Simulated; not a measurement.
# Quasi-harmonic thermodynamics of Ge (Germanium, Fd-3m), part 3 of 4

Aim: the lattice, expansion, heat capacity and bulk modulus of Germanium as it warms.

Measurements to reproduce:
- volume expansion coefficient 16.2 1e-6/K, heat capacity C_P per formula unit 23.3 J/mol/K and bulk modulus 78 GPa near room temperature (given in “High-Throughput Prediction of Finite-Temperature Properties using the Quasi-Harmonic Approximation”, 2016, arXiv:1603.06924)

DFT PBEsol, scalar-relativistic, plane waves, PAW (the session's first sound run).

So far, principal linear expansion coefficients at 298 K (× 1e-6/K): step 5 (the quasi-harmonic study, functional PBEsol) 6.75. Also isothermal bulk modulus at 298 K (GPa): step 5 64.2.

## 6. Relaxing at another setting

The functional, the potentials or the cutoff change, so the crystal is relaxed again at the new setting.

This step: DFT PBE+D3(BJ), scalar-relativistic, plane waves, PAW.

Input file input.yaml:

```yaml
crystal:
  lattice:
    - [0.0, 2.8378823604, 2.8378823604]
    - [2.8378823604, 0.0, 2.8378823604]
    - [2.8378823604, 2.8378823604, 0.0]
  atoms:
    - { symbol: Ge, position: [0.0, 0.0, 0.0] }
    - { symbol: Ge, position: [0.25, 0.25, 0.25] }
kpoints:
  mp_grid: { grid: [16, 16, 16] }
hamiltonian:
  xc: pbe
  dispersion: d3bj
scf:
  occupations: { method: methfessel_paxton, width: 0.2 }
  lower_state_search: "off"
output:
  forces: true
  stress: true
  eigenvalues: true
relax:
  adjacent_minimum: "off"
  f_tol: 0.001
  max_steps: 60
  cell: { stress_tol: 0.01 }
```

Total energies of two functionals don't compare.

Command:

```
dft run input.yaml --threads 8 --pin off --max-ram 16384MiB --backend cpu --events-out ev --progress --plain --runs-dir out
```

Numbers of over 12 decimals in the logs are rounded to 6 here.

The program printed:

```text
[...]
Crystal: 2 atoms, lattice volume = 45.710 Å³
Basis set: ecut = 420 eV, 893 PW (Γ), exchange–correlation on 54×54×54 points (8 copies of the dense FFT grid, shifted against one another)
Bands: 18, of which v1, the nominal top of the filled ones, is band 14 counted from 1 (13 counted from 0)
Symmetry: 48 space group operations
[...]
k-points: 145 of 4096
[...]
SCF iter   1: F=—  HF=-8590.538552 eV  |F-HF|=—  |Δ(HF+E_count)|=         —  Δρ=1.44e-3  dr2=1.02e-3  ethr=1.77e-3  ⟨swp⟩=5.0  Hψ=11257  notcnv=0
[...]
SCF iter   5: F=-8590.538264 eV  HF=-8590.538264 eV  |F-HF|=9.39e-10  |Δ(HF+E_count)|=   1.76e-6  S|Δr|=    0.00e0  Δρ=9.36e-6  dr2=2.23e-8  ethr=3.57e-10  ⟨swp⟩=3.9  Hψ=13255  notcnv=0
SCF 1 converged in 5 iterations: F = -8590.538264 eV  dr2 = 2.23e-8
[...]
relax step   1: F+E_penalty+E_count = -8590.53826369 eV  Δ(F+E_penalty+E_count) = +0.000e0 eV  max|allowed force component| = 1.041e-17 eV/Å  Δτ_max = 0.0000 Å  P = +0.829 GPa  Ω = 45.710 Å³  (5 SCF iters, dr2 threshold 1.00e-7 eV, accepted)
Crystal: 2 atoms, lattice volume = 46.174 Å³
[...]
SCF iter   5: F=-8590.539619 eV  HF=-8590.539619 eV  |F-HF|=1.54e-7  |Δ(HF+E_count)|=   1.47e-7  S|Δr|=    0.00e0  Δρ=1.15e-5  dr2=4.64e-8  ethr=7.14e-10  ⟨swp⟩=5.0  Hψ=11811  notcnv=0
SCF 2 converged in 5 iterations: F = -8590.539619 eV  dr2 = 4.64e-8
relax step   2: F+E_penalty+E_count = -8590.53961887 eV  Δ(F+E_penalty+E_count) = -1.355e-3 eV  max|allowed force component| = 2.891e-17 eV/Å  Δτ_max = 0.0000 Å  P = +0.164 GPa  Ω = 46.174 Å³  energy of the carried Pulay correction = -7.456e-5 eV  (5 SCF iters, dr2 threshold 2.00e-7 eV, accepted)
Crystal: 2 atoms, lattice volume = 46.290 Å³
[...]
SCF iter   4: F=-8590.539662 eV  HF=-8590.539662 eV  |F-HF|=2.84e-8  |Δ(HF+E_count)|=   3.36e-7  S|Δr|=    0.00e0  Δρ=7.83e-6  dr2=1.55e-8  ethr=2.40e-10  ⟨swp⟩=3.0  Hψ=10842  notcnv=0
SCF 3 converged in 4 iterations: F = -8590.539662 eV  dr2 = 1.55e-8
relax step   3: F+E_penalty+E_count = -8590.53966166 eV  Δ(F+E_penalty+E_count) = -4.279e-5 eV  max|allowed force component| = 4.626e-17 eV/Å  Δτ_max = 0.0000 Å  P = +0.005 GPa  Ω = 46.290 Å³  energy of the carried Pulay correction = -9.305e-5 eV  (4 SCF iters, dr2 threshold 6.72e-8 eV, accepted)
[...]
SCF iter   9: F=-8590.539748 eV  HF=-8590.539748 eV  |F-HF|=0.00e0  |Δ(HF+E_count)|=  9.09e-12  S|Δr|=    0.00e0  Δρ=1.73e-8  dr2=2.90e-13  ethr=1.00e-12  ⟨swp⟩=3.0  Hψ=10457  notcnv=0
SCF 4 converged in 9 iterations: F = -8590.539748 eV  dr2 = 2.90e-13
relax step   4: F+E_penalty+E_count = -8590.53974849 eV  Δ(F+E_penalty+E_count) = -8.683e-5 eV  max|allowed force component| = 2.776e-17 eV/Å  Δτ_max = 0.0000 Å  P = +0.005 GPa  Ω = 46.290 Å³  stress off target by 5.24e-3 GPa  SCF on the basis re-selected at this cell (its energy is not comparable with the rows above)  (9 SCF iters)
[...]
SCF converged after 9 iterations
[...]
Free energy (F): -8590.539748 eV
[...]
Internal energy: -8590.539937 eV  (E = F + TS)
E sigma→0 (E₀):  -8590.539796 eV
Entropy (-TS):   0.000189 eV (0.094 meV/atom)
Fermi energy:    8.312448 eV
[...]
--- Stress (GPa, compression-positive) ---
        0.005243      -0.000000      -0.000000
       -0.000000       0.005243      -0.000000
       -0.000000      -0.000000       0.005243
  P = ⅓ Tr σ = 0.0052 GPa (0.052 kbar)
--- Band table (eV; the first three rows and the last of 145) ---
  k-point 0: bands = [... 10 lower, -4.3213, 8.1150, 8.2854, 8.2854, 8.2854, 10.8257, 10.8257, 10.8257]
  k-point 1: bands = [... 10 lower, -4.2745, 7.0875, 8.1902, 8.1902, 9.0021, 10.9528, 10.9528, 11.0194]
  k-point 2: bands = [... 10 lower, -4.1350, 5.8978, 7.9602, 7.9602, 9.2245, 11.2622, 11.2622, 11.7043]
  k-point 144: bands = [... 10 lower, -0.4273, -0.4273, 4.4871, 4.4871, 12.5181, 12.5181, 12.9855, 12.9855]
--- Relaxed structure (3 steps of the walk, 3 accepted, 1 SCFs on fresh bases) ---
[...]
cell:  # Å, volume = 46.2897 Å³
    - [0, 2.849824, 2.849824]
    - [2.849824, 0, 2.849824]
    - [2.849824, 2.849824, 0]
  atoms:
    - { symbol: Ge, position: [0, 0, 0] }
    - { symbol: Ge, position: [0.25, 0.25, 0.25] }
```

Elapsed: 4.1 s, on 8 threads of Arm Neoverse V1, shared host; peak memory 0.47 GiB; 28 s of CPU time.

The steps of the relaxation:

```
step  energy less that of the first step (eV)  largest force component (eV/Å)  pressure (GPa)  volume (Å³)
   1                                   0.0000                          0.0000            0.83        45.71
   2                                  -0.0014                          0.0000            0.16        46.17
   3                                  -0.0014                          0.0000            0.00        46.29
  4*                                  -0.0015                          0.0000            0.01        46.29
```

Relaxation steps marked * repeat the geometry before them on a plane-wave basis chosen anew for their cell, so energy and pressure can jump there.

The run keeps the 48 symmetry operations that it works with, so distortions that break them were not tested.

```
conventional cell, symmetrised  before  after  change
                         a (Å)   5.676  5.700  +0.4 %
                         b (Å)   5.676  5.700  +0.4 %
                         c (Å)   5.676  5.700  +0.4 %
              volume (Å³/atom)   22.86  23.14  +1.3 %
```

Final coordinates:

```
Ge
1.0
     0.00000    2.84982    2.84982
     2.84982    0.00000    2.84982
     2.84982    2.84982    0.00000
Ge
2
Direct
  0.00000 0.00000 0.00000
  0.25000 0.25000 0.25000
```

Numbers from this step:

* pressure: 0.005243 GPa
* volume per atom: 23.14 Å³/atom

The residual pressure is 0.0052 GPa, small enough for phonons.

## 7. Phonons on strained cells

Thermal expansion follows from how the free energy of the vibrations (and of the electrons in a metal) changes with strain, so the program makes strained cells, their phonons and a fit in one run.

input.yaml, the sections that differ from step 6:

```yaml
crystal:
  lattice:
    - [0.0, 2.8498237636, 2.8498237636]
    - [2.8498237636, 0.0, 2.8498237636]
    - [2.8498237636, 2.8498237636, 0.0]
  atoms:
    - { symbol: Ge, position: [0.0, 0.0, 0.0] }
    - { symbol: Ge, position: [0.25, 0.25, 0.25] }
output:
  eigenvalues: true
phonons:
  method: dfpt
  qmesh: [4, 4, 4]
  temperatures: { t_max: 1200.0, t_step: 50 }
  thermal_expansion: {}
# kpoints, hamiltonian, scf: as in step 6
# relax: removed
```

The program printed:

```text
[...]
Crystal: 2 atoms, lattice volume = 46.290 Å³
Basis set: ecut = 487.2 eV, 1139 PW (Γ), exchange–correlation on 60×60×60 points (8 copies of the dense FFT grid, shifted against one another)
Bands: 18, of which v1, the nominal top of the filled ones, is band 14 counted from 1 (13 counted from 0)
Symmetry: 48 space group operations
[...]
k-points: 145 of 4096
[...]
SCF iter   1: F=—  HF=-8590.541771 eV  |F-HF|=—  |Δ(HF+E_count)|=         —  Δρ=1.52e-3  dr2=1.20e-3  ethr=1.77e-3  ⟨swp⟩=5.1  Hψ=11386  notcnv=0
[...]
SCF iter  10: F=-8590.541452 eV  HF=-8590.541452 eV  |F-HF|=0.00e0  |Δ(HF+E_count)|=  5.46e-11  S|Δr|=    0.00e0  Δρ=1.42e-8  dr2=5.27e-14  ethr=1.00e-12  ⟨swp⟩=5.0  Hψ=11310  notcnv=0
SCF 1 converged in 10 iterations: F = -8590.541452 eV  dr2 = 5.27e-14
[...]
relax step   1: F+E_penalty+E_count = -8590.54145200 eV  Δ(F+E_penalty+E_count) = +0.000e0 eV  max|allowed force component| = 1.156e-18 eV/Å  Δτ_max = 0.0000 Å  (10 SCF iters, accepted)
SCF converged after 10 iterations
[...]
Free energy (F): -8590.541452 eV
[...]
Internal energy: -8590.541641 eV  (E = F + TS)
E sigma→0 (E₀):  -8590.541499 eV
Entropy (-TS):   0.000189 eV (0.094 meV/atom)
Fermi energy:    8.312221 eV
[...]
--- Stress (GPa, compression-positive) ---
        0.006586      -0.000000      -0.000000
       -0.000000       0.006586       0.000000
       -0.000000      -0.000000       0.006586
  P = ⅓ Tr σ = 0.0066 GPa (0.066 kbar)
--- Band table (eV; the first three rows and the last of 145) ---
  k-point 0: bands = [... 10 lower, -4.3213, 8.1151, 8.2851, 8.2851, 8.2851, 10.8253, 10.8253, 10.8253]
  k-point 1: bands = [... 10 lower, -4.2745, 7.0874, 8.1900, 8.1900, 9.0021, 10.9525, 10.9525, 11.0191]
  k-point 2: bands = [... 10 lower, -4.1350, 5.8977, 7.9600, 7.9600, 9.2244, 11.2619, 11.2619, 11.7040]
  k-point 144: bands = [... 10 lower, -0.4273, -0.4273, 4.4868, 4.4868, 12.5179, 12.5179, 12.9849, 12.9849]
── thermal expansion: 3 new cells, 3 in all ──
thermal expansion: variable-cell relaxation of cell 1
thermal expansion: relaxation of cell 1
thermal expansion: relaxation of cell 2
thermal expansion: relaxation of cell 3
── thermal expansion: 2 new cells, 5 in all ──
thermal expansion: relaxation of cell 4
thermal expansion: electrons of cell 4
thermal expansion: phonons of cell 4
thermal expansion: relaxation of cell 5
thermal expansion: electrons of cell 1
thermal expansion: electrons of cell 2
thermal expansion: electrons of cell 3
thermal expansion: electrons of cell 5
thermal expansion: phonons of cell 5
── thermal expansion: 5 new cells, 10 in all ──
thermal expansion: relaxation of cell 6
thermal expansion: relaxation of cell 7
thermal expansion: relaxation of cell 8
thermal expansion: relaxation of cell 9
thermal expansion: relaxation of cell 10
thermal expansion: electrons of cell 6
thermal expansion: electrons of cell 7
thermal expansion: electrons of cell 8
thermal expansion: electrons of cell 9
thermal expansion: electrons of cell 10
thermal expansion: phonons of cell 6
thermal expansion: phonons of cell 7
--- Relaxed structure (1 steps of the walk, 1 accepted, 0 SCFs on fresh bases) ---
  F+E_penalty+E_count = -8590.54145200 eV   max|allowed force component| = 1.156e-18 eV/Å
  atoms:
    - { symbol: Ge, position: [0.0, 0.0, 0.0] }
    - { symbol: Ge, position: [0.25, 0.25, 0.25] }
--- Thermal expansion: 10 cells in 3 rounds, 0 GPa ---
  no lower state was looked for at cell 4: scf.lower_state_search: off
  without vibrations: a 4.03050, b 4.03050, c 4.03050 Å, V 46.2978 Å³, B 64.86 GPa
  at 0 K: a 4.03590, b 4.03590, c 4.03590 Å, V 46.4842 Å³, B 63.87 GPa
  zero-point expansion: a +0.134, b +0.134, c +0.134, V +0.402 %
[...]
0.00    4.03590    4.03590    4.03590    46.4842 |    0.00    0.00    0.00    0.00 |   11.75 |     0.000     0.000 |    63.87    63.87
   150.00    4.03697    4.03697    4.03697    46.5212 |    4.79    4.79    4.79   14.36 |   18.28 |    37.942    37.887 |    63.17    63.26
   298.15    4.04062    4.04062    4.04062    46.6476 |    6.92    6.92    6.92   20.77 |       - |    46.489    46.266 |    61.79    62.09
   400.00    4.04359    4.04359    4.04359    46.7507 |    7.48    7.48    7.48   22.45 |   21.70 |    48.193    47.848 |    60.78    61.22
   550.00    4.04831    4.04831    4.04831    46.9144 |    8.02    8.02    8.02   24.06 |   22.71 |    49.383    48.849 |    59.29    59.94
   700.00    4.05331    4.05331    4.05331    47.0886 |    8.45    8.45    8.45   25.34 |   23.53 |    50.058    49.322 |    57.78    58.65
   850.00    4.05857    4.05857    4.05857    47.2722 |    8.84    8.84    8.84   26.53 |   24.26 |    50.564    49.605 |    56.27    57.36
  1000.00    4.06408    4.06408    4.06408    47.4648 |    9.23    9.23    9.23   27.70 |   24.96 |    51.015    49.814 |    54.76    56.08
  1150.00    4.06983    4.06983    4.06983    47.6667 |    9.63    9.63    9.63   28.90 |   25.65 |    51.463    49.995 |    53.24    54.80
  1200.00    4.07181    4.07181    4.07181    47.7361 |    9.77    9.77    9.77   29.32 |   25.88 |    51.617    50.054 |    52.73    54.38
[...]
vibrations' free energy: its fit passes through its cells
[...]
free energies summed between the sampled wave vectors
[...]
the energies and the vibrations are of d3bj (s6 = 1.0, s8 = 0.7875, a1 = 0.4289, a2_bohr = 4.4407) at the weights and the pressure of the crystal at rest
[...]
no band gap in 4 cells: 1, 4, 7, 10, and one in the others
```

It took 26 min on 8 threads; peak memory 8.8 GiB.

Numbers from this step:

| Quantity | Value |
| --- | --- |
| pressure | 0.006586 GPa |
| volume expansion coefficient at 298 K | 20.77 1e-6/K |
| entropy at 298 K | 32.60 J/mol-atom/K |
| isothermal bulk modulus at 298 K | 61.79 GPa |
| Grüneisen parameter at 298 K | 0.7791 |
| volume at 298 K | 23.32 Å³/atom |
| principal linear expansion coefficients at 298 K | 6.922, 6.922, 6.922 1e-6/K |

Strained cells of the study; zero-point energy where phonons were solved; the pressures are stresses at a fixed cutoff and can carry an offset from the finite basis. Expansion cells, by row:

```
cell  |a| (Å)  |b| (Å)  |c| (Å)  V (Å³/atom)  E - E_lowest (meV/atom)  pressure, compression positive (GPa)  gap (eV)  zero-point energy (meV/atom)
   1     4.03     4.03     4.03        23.14                        0                                -0.014         -                             -
   2    4.062    4.062    4.062         23.7                    2.593                                -1.477  4.44e-15                             -
   3    3.998    3.998    3.998         22.6                    2.754                                 1.622    0.0463                             -
   4    4.031    4.031    4.031        23.15                        0                                -0.038         -                         34.18
   5    4.051    4.051    4.051         23.5                    1.068                                -0.972  1.78e-15                         33.62
   6    4.067    4.067    4.067        23.78                    3.288                                -1.651  2.67e-15                         33.18
   7    4.085    4.085    4.085         24.1                    7.259                                 -2.38         -                         32.68
   8    3.991    3.991    3.991        22.47                    4.227                                 2.037   0.09809                             -
   9    4.011    4.011    4.011        22.81                    1.023                                 0.964  7.11e-15                             -
  10    4.112    4.112    4.112        24.58                    15.96                                -3.384         -                             -
```

[end of part 3 of 4]

[Logs are printed without paths, hosts, clocks, repeated set-up lines and the standing remarks that a program may print on its own settings, such as how far it seeks lower states.]

[Hosts, paths, dates, database ids (printed as entryN), source tags and the programs' standing remarks are cut or masked in the printed files.]

[A step with changed settings may run another functional than the one named; its input shows which.]

[Pressures of single members of a volume series are the stress at the run's cutoff; with an incomplete basis they can lie off −dE/dV of the same runs, and they are not shown converged.]
